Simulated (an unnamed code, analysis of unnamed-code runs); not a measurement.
**Cs_Na in Na2MoO4 (Fd-3m), charge −1**

Aim: the structure, spin and electronic states of Cs_Na in Na2MoO4 (Fd-3m) with charge −1. The model is a cell of 56 host atoms with 1 Na taken out and 1 Cs put in.

Calculated with the unnamed code; plane-wave PAW DFT, PBEsol; relaxation and single points of a defect supercell at fixed charge in a uniform background.

## Step 1: The structure

The cell holds 56 atoms: 15 Na, 1 Cs, 8 Mo and 32 O. Cell: a = 9.086 Å, b = 9.086 Å, c = 9.086 Å, α = 90.0°, β = 90.0°, γ = 90.0°. It derives from Na2MoO4 (space group Fd-3m). Nearest the centre at fractional (0.375, 0.625, 0.875): Cs14 at 0.00 Å, O54 at 2.39 Å, O44 at 2.39 Å, O25 at 2.39 Å, O34 at 2.39 Å, O50 at 2.39 Å, O30 at 2.39 Å, Na4 at 3.21 Å. The cell carries charge −1.

The host's dielectric constants go in as inputs: 2.94 for the electrons alone, 6.43 with the ions, from a response run on this crystal (DFPT, PBEsol) at that run's own cell.

The cell's shortest repeat is 9.1 Å.

The total moment is held at 1 μB.

## Step 2: Geometry, PBEsol

Each atom starts 0.05 Å or so off its site in a random direction: a symmetric start keeps its symmetry, and would miss off-centre moves and Jahn–Teller distortions. Forces are taken at the zone centre alone. The cell holds 1 electron more than the neutral one, with a uniform background that keeps it neutral on the whole. The electron count is odd, so at least one spin is unpaired; this run locks the moment at 1 μB.

Input file qm1_M1.relax_smeared/input.yaml:

```yaml
crystal:
  lattice:
    - [9.08595436, 0.0, 0.0]
    - [0.0, 9.08595436, 0.0]
    - [0.0, 0.0, 9.08595436]
  atoms:
    - { symbol: Na, position: [0.125, 0.125, 0.125] }
    - { symbol: Na, position: [0.125, 0.625, 0.625] }
    - { symbol: Na, position: [0.625, 0.125, 0.625] }
    - { symbol: Na, position: [0.625, 0.625, 0.125] }
    - { symbol: Na, position: [0.125, 0.375, 0.375] }
    - { symbol: Na, position: [0.125, 0.875, 0.875] }
    - { symbol: Na, position: [0.625, 0.375, 0.875] }
    - { symbol: Na, position: [0.625, 0.875, 0.375] }
    - { symbol: Na, position: [0.375, 0.375, 0.125] }
    - { symbol: Na, position: [0.375, 0.875, 0.625] }
    - { symbol: Na, position: [0.875, 0.375, 0.625] }
    - { symbol: Na, position: [0.875, 0.875, 0.125] }
    - { symbol: Na, position: [0.375, 0.125, 0.375] }
    - { symbol: Cs, position: [0.375, 0.625, 0.875] }
    - { symbol: Na, position: [0.875, 0.125, 0.875] }
    - { symbol: Na, position: [0.875, 0.625, 0.375] }
    - { symbol: Mo, position: [0.0, 0.0, 0.5] }
    - { symbol: Mo, position: [0.0, 0.5, 0.0] }
    - { symbol: Mo, position: [0.5, 0.0, 0.0] }
    - { symbol: Mo, position: [0.5, 0.5, 0.5] }
    - { symbol: Mo, position: [0.25, 0.25, 0.75] }
    - { symbol: Mo, position: [0.25, 0.75, 0.25] }
    - { symbol: Mo, position: [0.75, 0.25, 0.25] }
    - { symbol: Mo, position: [0.75, 0.75, 0.75] }
    - { symbol: O, position: [0.36275191, 0.36275191, 0.86275191] }
    - { symbol: O, position: [0.36275191, 0.86275191, 0.36275191] }
    - { symbol: O, position: [0.86275191, 0.36275191, 0.36275191] }
    - { symbol: O, position: [0.86275191, 0.86275191, 0.86275191] }
    - { symbol: O, position: [0.38724809, 0.11275191, 0.11275191] }
    - { symbol: O, position: [0.38724809, 0.61275191, 0.61275191] }
    - { symbol: O, position: [0.88724809, 0.11275191, 0.61275191] }
    - { symbol: O, position: [0.88724809, 0.61275191, 0.11275191] }
    - { symbol: O, position: [0.11275191, 0.11275191, 0.38724809] }
    - { symbol: O, position: [0.11275191, 0.61275191, 0.88724809] }
    - { symbol: O, position: [0.61275191, 0.11275191, 0.88724809] }
    - { symbol: O, position: [0.61275191, 0.61275191, 0.38724809] }
    - { symbol: O, position: [0.11275191, 0.38724809, 0.11275191] }
    - { symbol: O, position: [0.11275191, 0.88724809, 0.61275191] }
    - { symbol: O, position: [0.61275191, 0.38724809, 0.61275191] }
    - { symbol: O, position: [0.61275191, 0.88724809, 0.11275191] }
    - { symbol: O, position: [0.13724809, 0.13724809, 0.86275191] }
    - { symbol: O, position: [0.13724809, 0.63724809, 0.36275191] }
    - { symbol: O, position: [0.63724809, 0.13724809, 0.36275191] }
    - { symbol: O, position: [0.63724809, 0.63724809, 0.86275191] }
    - { symbol: O, position: [0.13724809, 0.36275191, 0.63724809] }
    - { symbol: O, position: [0.13724809, 0.86275191, 0.13724809] }
    - { symbol: O, position: [0.63724809, 0.36275191, 0.13724809] }
    - { symbol: O, position: [0.63724809, 0.86275191, 0.63724809] }
    - { symbol: O, position: [0.38724809, 0.38724809, 0.38724809] }
    - { symbol: O, position: [0.38724809, 0.88724809, 0.88724809] }
    - { symbol: O, position: [0.88724809, 0.38724809, 0.88724809] }
    - { symbol: O, position: [0.88724809, 0.88724809, 0.38724809] }
    - { symbol: O, position: [0.36275191, 0.13724809, 0.63724809] }
    - { symbol: O, position: [0.36275191, 0.63724809, 0.13724809] }
    - { symbol: O, position: [0.86275191, 0.13724809, 0.13724809] }
    - { symbol: O, position: [0.86275191, 0.63724809, 0.63724809] }
  host:
    repeats: [1, 1, 1]
    atoms:
      - { symbol: Na, position: [0.125, 0.125, 0.125] }
      - { symbol: Na, position: [0.125, 0.625, 0.625] }
      # ... 54 more atoms of the perfect host
total_charge: -1
basis:
  ecutwfc: 420
  xc_grid: 2
hamiltonian:
  xc: pbesol
  pseudopotentials: { kind: paw, paw: { folder: soft_1 }, xc_functional: pbe }
kpoints:
  mp_grid: { grid: [1, 1, 1] }
magnetization:
  spin_polarized: true
  initial_magnetization: 1
  spin_locking: { lock_magnetization: hard }
scf:
  occupations: { method: fermi_dirac, width: 0.01 }
  max_iter: 100
output:
  forces: true
  charged_corrections:
    epsilon: 2.94
    static_epsilon: 6.43
    defect_position: [0.375, 0.625, 0.875]
relax:
  f_tol: 0.01
  max_steps: 80
  random_displacement: { amplitude: 0.05, seed: 3923 }
checkpoint:
  write: "../qm1_M1.relax_smeared.run"
  compress: false
  write_wavefunctions: true
  write_every: 100000
```

Started as:

```sh
$ dft run input.yaml --threads 4 --pin off --max-ram 11304MiB --backend cpu --events-out ev --progress --plain --runs-dir out
```

Numbers of over 12 decimals in the logs are rounded to 6 here.

Output:

```text
[... repeated set-up lines and file paths are left out, and long positions are rounded to six places ...]
Engine: dft, aarch64-unknown-linux-gnu
Pseudopotentials: kind: paw
Pseudopotential: Na, paw, valence charge 9, recommended cutoff 420 eV (normal), soft_1/Na.paw
Pseudopotential: Cs, paw, valence charge 9, recommended cutoff 420 eV (normal), soft_1/Cs.paw
Pseudopotential: Mo, paw, valence charge 14, recommended cutoff 420 eV (normal), soft_1/Mo.paw
Pseudopotential: O, paw, valence charge 6, recommended cutoff 420 eV (normal), soft_1/O.paw
Functional definition: PBEsol
  exchange = pbesol_x
  correlation = pbesol_c
Crystal: 56 atoms, lattice volume = 750.087 Å³
Basis set: ecut = 420 eV, 14771 PW (Γ), exchange–correlation on 128×128×128 points (8 copies of the dense FFT grid, shifted against one another)
Bands: 281, of which v1, the nominal top of the filled ones, is band 225 counted from 1 (224 counted from 0)
Symmetry: 1 space group operations
k-points: 1
Non-local potential: Na, projectors of the file, l = 0: 3, l = 1: 2, l = 2: 1
Non-local potential: Cs, projectors of the file, l = 0: 3, l = 1: 2, l = 2: 2, l = 3: 2
Non-local potential: Mo, projectors of the file, l = 0: 3, l = 1: 2, l = 2: 2, l = 3: 1
Non-local potential: O, projectors of the file, l = 0: 2, l = 1: 2, l = 2: 1
PAW form: soft (Blöchl's): semilocal exchange-correlation on the pseudo side does not see the compensation charge
PAW frozen core: Na, regenerated for the run's functional, and the local potential with it (the file was generated under x = pbe(κ = 0.804, μ = 0.219515), c = pbe(β = 0.066725))
PAW frozen core: Cs, regenerated for the run's functional, and the local potential with it (the file was generated under x = pbe(κ = 0.804, μ = 0.219515), c = pbe(β = 0.066725))
PAW frozen core: Mo, regenerated for the run's functional, and the local potential with it (the file was generated under x = pbe(κ = 0.804, μ = 0.219515), c = pbe(β = 0.066725))
PAW frozen core: O, regenerated for the run's functional, and the local potential with it (the file was generated under x = pbe(κ = 0.804, μ = 0.219515), c = pbe(β = 0.066725))
PAW one-centre angular grid: Na, 110 points (default); XC on 64 Gauss nodes
PAW one-centre angular grid: Cs, 194 points (default); XC on 64 Gauss nodes
PAW one-centre angular grid: Mo, 590 points (default); XC on 64 Gauss nodes
PAW one-centre angular grid: O, 110 points (default); XC on 64 Gauss nodes
Initial density: superposition of atomic densities (chi_scale 0.1, normalization cell, long waves kept (reshape's long-wave potential 0.07 eV rms))
Starting moments: Σ|m| = 1 μB on 56 of 56 sites
Initial wavefunctions: pseudopotential atomic-orbital guess
Functional: x = pbesol(κ = 0.804, μ = 0.123457), c = pbesol(β = 0.046)
SCF iter   1: F=—  HF=-84840.316456 eV  |F-HF|=—  |Δ(HF+E_count)|=         —  Δρ=4.41e-2 (↑4.41e-2 ↓4.40e-2)  dr2=9.74e1  dr2_m=6.83e-3  M=1.000 μB ∫|m|=1.006 μB  β_m=0.30  ethr=3.10e-3  ⟨swp⟩=5.0  Hψ=1984  notcnv=0  defer=25
preconditioner: auto → Resta (q_TF=auto, 2.505 Å⁻¹)  ε∞=4.6  [insulator: Δε(μ)=0.502 eV  Ē_g=11.615 eV  σ=0.010 eV  W_gap=1.00  n_scr=202 (ndim 8)  ℏωp=21.9 eV  f_vac=0.000  D(μ)=0.00/eV (n_scr^D=0)  ε∞_Penn≈4.6]
spin=Collinear: Resta preconditioning applied to the charge; magnetization (m = ρ↑ − ρ↓) channel mixes plain (no charge-response kernel on spin).
SCF iter   2: F=—  HF=-84848.625100 eV  |F-HF|=—  |Δ(HF+E_count)|=    8.31e0  Δρ=2.82e-2 (↑2.81e-2 ↓2.82e-2)  dr2=4.28e1  dr2_m=3.46e-3  M=1.000 μB ∫|m|=1.013 μB  β_m=0.56  ethr=3.10e-3  ⟨swp⟩=3.0  Hψ=1038  notcnv=0  defer=94
SCF iter   3: F=—  HF=-84870.959476 eV  |F-HF|=—  |Δ(HF+E_count)|=    2.23e1  Δρ=9.38e-3 (↑9.38e-3 ↓7.96e-3)  dr2=2.95e0  dr2_m=4.60e-2  M=1.000 μB ∫|m|=1.033 μB  β_m=0.73  ethr=3.10e-3  ⟨swp⟩=4.0  Hψ=1017  notcnv=0  defer=94
SCF iter   4: F=—  HF=-84871.293959 eV  |F-HF|=—  |Δ(HF+E_count)|=   3.34e-1  Δρ=3.64e-3 (↑3.64e-3 ↓2.55e-3)  dr2=3.67e-1  dr2_m=1.00e-2  M=1.000 μB ∫|m|=1.041 μB  β_m=0.76  ethr=6.56e-4  ⟨swp⟩=4.5  Hψ=1077  notcnv=0  defer=89
SCF iter   5: F=—  HF=-84871.362433 eV  |F-HF|=—  |Δ(HF+E_count)|=   6.85e-2  Δρ=1.35e-3 (↑1.35e-3 ↓1.20e-3)  dr2=5.32e-2  dr2_m=6.57e-4  M=1.000 μB ∫|m|=1.050 μB  β_m=0.83  ethr=8.17e-5  ⟨swp⟩=5.0  Hψ=1041  notcnv=0  defer=88
SCF iter   6: F=—  HF=-84871.382953 eV  |F-HF|=—  |Δ(HF+E_count)|=         —  Δρ=5.40e-4 (↑5.40e-4 ↓4.31e-4)  dr2=7.40e-3  dr2_m=2.97e-4  M=1.000 μB ∫|m|=1.059 μB  β_m=0.83  ethr=1.18e-5  ⟨swp⟩=6.0  Hψ=998  notcnv=0  defer=88
SCF iter   7: F=—  HF=-84871.384940 eV  |F-HF|=—  |Δ(HF+E_count)|=   1.99e-3  Δρ=3.27e-4 (↑3.27e-4 ↓1.72e-4)  dr2=1.87e-3  dr2_m=1.70e-4  M=1.000 μB ∫|m|=1.061 μB  β_m=0.88  ethr=1.65e-6  ⟨swp⟩=4.0  Hψ=933  notcnv=0  defer=88
SCF iter   8: F=—  HF=-84871.385827 eV  |F-HF|=—  |Δ(HF+E_count)|=   8.87e-4  Δρ=1.86e-4 (↑1.86e-4 ↓6.86e-5)  dr2=5.74e-4  dr2_m=5.13e-5  M=1.000 μB ∫|m|=1.061 μB  β_m=0.80  ethr=4.17e-7  ⟨swp⟩=4.0  Hψ=1007  notcnv=0  defer=88
SCF iter   9: F=—  HF=-84871.385959 eV  |F-HF|=—  |Δ(HF+E_count)|=   1.32e-4  Δρ=7.37e-5 (↑7.37e-5 ↓3.41e-5)  dr2=8.91e-5  dr2_m=7.51e-6  M=1.000 μB ∫|m|=1.061 μB  β_m=0.78  ethr=1.28e-7  ⟨swp⟩=2.0  Hψ=945  notcnv=0  defer=88
SCF iter  10: F=—  HF=-84871.385981 eV  |F-HF|=—  |Δ(HF+E_count)|=   2.14e-5  Δρ=2.12e-5 (↑2.12e-5 ↓9.61e-6)  dr2=7.85e-6  dr2_m=6.65e-7  M=1.000 μB ∫|m|=1.061 μB  β_m=0.79  ethr=1.98e-8  ⟨swp⟩=2.0  Hψ=760  notcnv=0  defer=88
SCF iter  11: F=—  HF=-84871.385984 eV  |F-HF|=—  |Δ(HF+E_count)|=   3.27e-6  Δρ=8.57e-6 (↑8.57e-6 ↓3.70e-6)  dr2=1.19e-6  dr2_m=1.10e-7  M=1.000 μB ∫|m|=1.061 μB  β_m=0.73  ethr=1.75e-9  ⟨swp⟩=2.0  Hψ=960  notcnv=0  defer=88
SCF iter  12: F=—  HF=-84871.385984 eV  |F-HF|=—  |Δ(HF+E_count)|=   3.40e-7  Δρ=2.14e-6 (↑2.14e-6 ↓1.64e-6)  dr2=1.49e-7  dr2_m=2.71e-9  M=1.000 μB ∫|m|=1.061 μB  β_m=0.83  ethr=2.64e-10  ⟨swp⟩=2.0  Hψ=941  notcnv=0  defer=88
SCF iter  13: F=—  HF=-84871.385985 eV  |F-HF|=—  |Δ(HF+E_count)|=   1.29e-7  Δρ=4.06e-6 (↑4.06e-6 ↓9.29e-7)  dr2=2.89e-7  dr2_m=2.63e-8  M=1.000 μB ∫|m|=1.061 μB  β_m=0.80  ethr=3.31e-11  ⟨swp⟩=1.0  Hψ=1357  notcnv=0
SCF iter  14: F=-84871.385985 eV  HF=-84871.385985 eV  |F-HF|=7.86e-9  |Δ(HF+E_count)|=   3.06e-9  Δρ=8.12e-7 (↑8.12e-7 ↓2.73e-7)  dr2=1.25e-8  dr2_m=1.02e-9  M=1.000 μB ∫|m|=1.061 μB  ethr=3.31e-11  ⟨swp⟩=2.0  Hψ=926  notcnv=0
SCF 1 converged in 14 iterations: F = -84871.385985 eV  dr2 = 1.25e-8
  greatest PAW one-centre occupation: 0.999 electrons in one spin orbital (limit 2), on the Na atom at site 9 (counted from 0), in its partial waves of l = 0
relax step   1: F+E_penalty+E_count = -84871.38598461 eV  Δ(F+E_penalty+E_count) = +0.000e0 eV  max|allowed force component| = 4.415e0 eV/Å  Δτ_max = 0.0000 Å  (14 SCF iters, dr2 threshold 2.50e-6 eV, accepted)
[... the SCF cycles and remarks between the steps are left out from here to the last step ...]
relax step   2: F+E_penalty+E_count = -84874.46100920 eV  Δ(F+E_penalty+E_count) = -3.075e0 eV  max|allowed force component| = 1.390e0 eV/Å  Δτ_max = 0.1949 Å  (16 SCF iters, dr2 threshold 1.00e-4 eV, accepted)
relax step   3: F+E_penalty+E_count = -84875.26572144 eV  Δ(F+E_penalty+E_count) = -8.047e-1 eV  max|allowed force component| = 2.652e-1 eV/Å  Δτ_max = 0.1736 Å  (10 SCF iters, dr2 threshold 1.00e-4 eV, accepted)
relax step   4: F+E_penalty+E_count = -84875.38717984 eV  Δ(F+E_penalty+E_count) = -1.215e-1 eV  max|allowed force component| = 1.164e-1 eV/Å  Δτ_max = 0.1021 Å  (9 SCF iters, dr2 threshold 4.40e-6 eV, accepted)
relax step   5: F+E_penalty+E_count = -84875.39620105 eV  Δ(F+E_penalty+E_count) = -9.021e-3 eV  max|allowed force component| = 9.628e-2 eV/Å  Δτ_max = 0.0398 Å  (8 SCF iters, dr2 threshold 8.46e-7 eV, accepted)
relax step   6: F+E_penalty+E_count = -84875.40105666 eV  Δ(F+E_penalty+E_count) = -4.856e-3 eV  max|allowed force component| = 1.300e-2 eV/Å  Δτ_max = 0.0110 Å  (6 SCF iters, dr2 threshold 1.78e-6 eV, accepted)
SCF iter   1: F=—  HF=-84875.399337 eV  |F-HF|=—  |Δ(HF+E_count)|=         —  Δρ=9.99e-5 (↑9.84e-5 ↓9.99e-5)  dr2=1.57e-4  dr2_m=1.30e-6  M=1.000 μB ∫|m|=1.066 μB  β_m=0.65  ethr=3.61e-7  ⟨swp⟩=4.0  Hψ=1310  notcnv=0  defer=88
SCF iter   2: F=—  HF=-84875.401119 eV  |F-HF|=—  |Δ(HF+E_count)|=   1.78e-3  Δρ=4.14e-5 (↑4.04e-5 ↓4.14e-5)  dr2=2.67e-5  dr2_m=1.33e-7  M=1.000 μB ∫|m|=1.066 μB  β_m=0.62  ethr=3.50e-8  ⟨swp⟩=2.0  Hψ=773  notcnv=0  defer=88
SCF iter   3: F=—  HF=-84875.401125 eV  |F-HF|=—  |Δ(HF+E_count)|=   5.90e-6  Δρ=1.17e-5 (↑1.17e-5 ↓1.15e-5)  dr2=3.78e-6  dr2_m=2.81e-8  M=1.000 μB ∫|m|=1.066 μB  β_m=0.70  ethr=5.95e-9  ⟨swp⟩=2.0  Hψ=761  notcnv=0  defer=88
SCF iter   4: F=—  HF=-84875.401129 eV  |F-HF|=—  |Δ(HF+E_count)|=   3.14e-6  Δρ=4.24e-6 (↑4.24e-6 ↓3.99e-6)  dr2=8.39e-7  dr2_m=3.60e-9  M=1.000 μB ∫|m|=1.066 μB  β_m=0.85  ethr=8.42e-10  ⟨swp⟩=2.0  Hψ=913  notcnv=0  defer=88
SCF iter   5: F=—  HF=-84875.401129 eV  |F-HF|=—  |Δ(HF+E_count)|=   4.82e-7  Δρ=1.17e-6 (↑1.17e-6 ↓1.15e-6)  dr2=4.91e-8  dr2_m=4.39e-10  M=1.000 μB ∫|m|=1.066 μB  β_m=0.92  ethr=1.87e-10  ⟨swp⟩=2.0  Hψ=894  notcnv=0  defer=88
SCF iter   6: F=—  HF=-84875.401129 eV  |F-HF|=—  |Δ(HF+E_count)|=   1.31e-8  Δρ=7.11e-7 (↑7.11e-7 ↓6.37e-7)  dr2=1.19e-8  dr2_m=1.28e-10  M=1.000 μB ∫|m|=1.066 μB  β_m=0.85  ethr=1.09e-11  ⟨swp⟩=2.0  Hψ=827  notcnv=0  defer=88
SCF iter   7: F=-84875.401129 eV  HF=-84875.401129 eV  |F-HF|=2.76e-8  |Δ(HF+E_count)|=   2.06e-8  Δρ=7.66e-7 (↑7.66e-7 ↓7.12e-7)  dr2=3.04e-8  dr2_m=5.77e-11  M=1.000 μB ∫|m|=1.066 μB  ethr=2.65e-12  ⟨swp⟩=1.0  Hψ=1395  notcnv=0
SCF 7 converged in 7 iterations: F = -84875.401129 eV  dr2 = 3.04e-8
relax step   7: F+E_penalty+E_count = -84875.40112899 eV  Δ(F+E_penalty+E_count) = -7.233e-5 eV  max|allowed force component| = 6.956e-3 eV/Å  Δτ_max = 0.0027 Å  (7 SCF iters, accepted)
NSCF: frozen V_eff on 1 k-points
the band table was solved once a step of the walk had ended and its energy, with any forces and stress, was formed, with the checks that follow a solve (2050 applications of the Hamiltonian). They found nothing against the state; [...]
SCF converged after 7 iterations
Stability checked in part: among states of this total moment the steps that led to this state did not find it unstable. No probe was made; neither looks for a lower state of another moment (fixed_total_moment; see scf.lower_state_search)
Magnetization: 1.0000 μB (225.0000 up, 224.0000 down)
Absolute magnetization: 1.0721 μB (∫|ρ↑−ρ↓|, with the PAW one-centre terms)
Spin contamination: 0.0010 ħ² per cell (⟨S²⟩ above its minimum at these occupations)
Per-site moments (μB) at R_I (Å): [(0.00146716, 0.981914), (0.00029389, 0.943382), (0.00147027, 0.982028), [... 53 left out ...]
Free energy (F): -84875.401129 eV
Harris-Foulkes:  -84875.401129 eV  (|F-HF|=2.76e-8)
Internal energy: -84875.400993 eV  (E = F + TS)
E sigma→0 (E₀):  -84875.401061 eV
Entropy (-TS):   -0.000136 eV (-0.002 meV/atom)
Fermi energy:    8.888899 (↑ 8.890464, ↓ 6.830788) eV
--- Per-component energies (eV) ---
  E_band       = -5226.166350
  E_kinetic    = 10609.630396
  E_local      = -43024.984602  (includes V_loc(G=0)·N_el)
  E_nonlocal   = 7074.712881
  E_hartree    = 14870.289185
  E_xc         = -4392.630302
  E_vxc        = -5504.169736  (∫ρ·V_xc dr)
  E_paw        = -39469.086078  (= ΣΔE_a)
  E_vpaw       = -4121.962223  (= ΣTr[D̂ρ^β])
  E_aug_tail   = 0.025526  (compensation charges beyond the density's cutoff)
  E_ewald      = -30547.126182
  E_core_change = 3.768184  (= ΣΔE_core)
  E_smearing   = -0.000136  (= −TS)
  E_closure    = 0.000000  (closes the sum)
  E_deformation_potential = -14.418945  (in the stress; not in F)
  Σ components = -84875.401129   (vs F -84875.401129, Δ=0.00e0)
--- Forces (eV/Å), atoms counted from 1 ---
  atom   1  Na     0.00086654    -0.00053027    -0.00090621
  atom   2  Na    -0.00107204    -0.00030660    -0.00139976
  [... 1 atom left out ...]
  atom   4  Na    -0.00054546     0.00090356    -0.00022759
  [... 2 atoms left out ...]
  atom   7  Na    -0.00033604     0.00002311    -0.00055588
  [... 1 atom left out ...]
  atom   9  Na    -0.00125164     0.00092902    -0.00065008
  [... 4 atoms left out ...]
  atom  14  Cs     0.00436039    -0.00201313     0.00631585
  [... 10 atoms left out ...]
  atom  25  O      0.00174997     0.00158280     0.00243878
  [... 4 atoms left out ...]
  atom  30  O     -0.00248793     0.00156988    -0.00170475
  [... 3 atoms left out ...]
  atom  34  O     -0.00085910     0.00138005    -0.00181266
  [... 9 atoms left out ...]
  atom  44  O     -0.00023714    -0.00207348     0.00196099
  [... 5 atoms left out ...]
  atom  50  O     -0.00351409     0.00105177    -0.00251098
  [... 3 atoms left out ...]
  atom  54  O      0.00165444    -0.00184032     0.00052724
  [... 2 atoms left out ...]
  max |Σ_I F_I| component: 5.33e-5 eV/Å
--- Charged-cell corrections in eV (Makov–Payne, q = -1.000 e, ε = 6.430) ---
  F (periodic)     = -84875.401129  (uncorrected; the corrections below are reported, never added to it)
  E_corr1          = +0.349659  (monopole, q²α_M/2εL)
  F Makov-Payne    = -84875.051470  (F + E_corr1; no measured alignment; for a localised charge, not one spread in a band: unchecked)
  no potential alignment in this run, which stands beside a crystal: run the host's input off dft write-host-input, and read the two finished runs by dft place-levels (neither reads a slab, a wire or a sheet, whose cell leaves a vacuum)
--- Band table (eV) ---
  k-point 0 ↑: bands = ["-55.7560", "-55.7555", "-55.4828", "-55.4820", [... 273 left out ...] "14.4999", "14.7078", "14.7217", "14.7219"]
  k-point 0 ↓: bands = ["-55.7536", "-55.7531", "-55.4042", "-55.4032", [... 273 left out ...] "14.5291", "14.7303", "14.7405", "14.7407"]
--- Relaxed structure (7 steps of the walk, 7 accepted, 0 SCFs on fresh bases) ---
  F+E_penalty+E_count = -84875.40112899 eV   max|allowed force component| = 6.956e-3 eV/Å
  atoms:
    - { symbol: Na, position: [0.128446, 0.125062, 0.120931] }
    - { symbol: Na, position: [0.119491, 0.627189, 0.619525] }
    [... 1 atom left out ...]
    - { symbol: Na, position: [0.629758, 0.622875, 0.129759] }
    [... 2 atoms left out ...]
    - { symbol: Na, position: [0.629864, 0.369819, 0.876881] }
    [... 1 atom left out ...]
    - { symbol: Na, position: [0.376897, 0.369793, 0.129875] }
    [... 4 atoms left out ...]
    - { symbol: Cs, position: [0.374403, 0.624573, 0.874378] }
    [... 10 atoms left out ...]
    - { symbol: O, position: [0.372880, 0.320661, 0.872888] }
    [... 4 atoms left out ...]
    - { symbol: O, position: [0.376596, 0.623125, 0.570566] }
    [... 3 atoms left out ...]
    - { symbol: O, position: [0.070518, 0.623164, 0.876586] }
    [... 9 atoms left out ...]
    - { symbol: O, position: [0.678507, 0.627046, 0.872679] }
    [... 5 atoms left out ...]
    - { symbol: O, position: [0.376793, 0.928596, 0.876796] }
    [... 3 atoms left out ...]
    - { symbol: O, position: [0.372664, 0.627046, 0.178478] }
    [... 2 atoms left out ...]
```

Elapsed: 100 s, on 4 threads of Arm Neoverse V1, shared host; peak memory 1.4 GiB.

[end of part 1 of 2]

[Logs are printed without paths, hosts, clocks, repeated set-up lines and the standing remarks that a program may print on its own settings, such as how far it seeks lower states.]

[Hosts, paths, dates, database ids (printed as entryN), source tags and the programs' standing remarks are cut or masked in the printed files.]

[A defect's name tells the site on which it was built; relaxed atoms can leave that site.]

[For some hosts the program warned that the k-mesh of the response run may be too coarse for force constants and the static dielectric constant; such warnings are not shown here.]
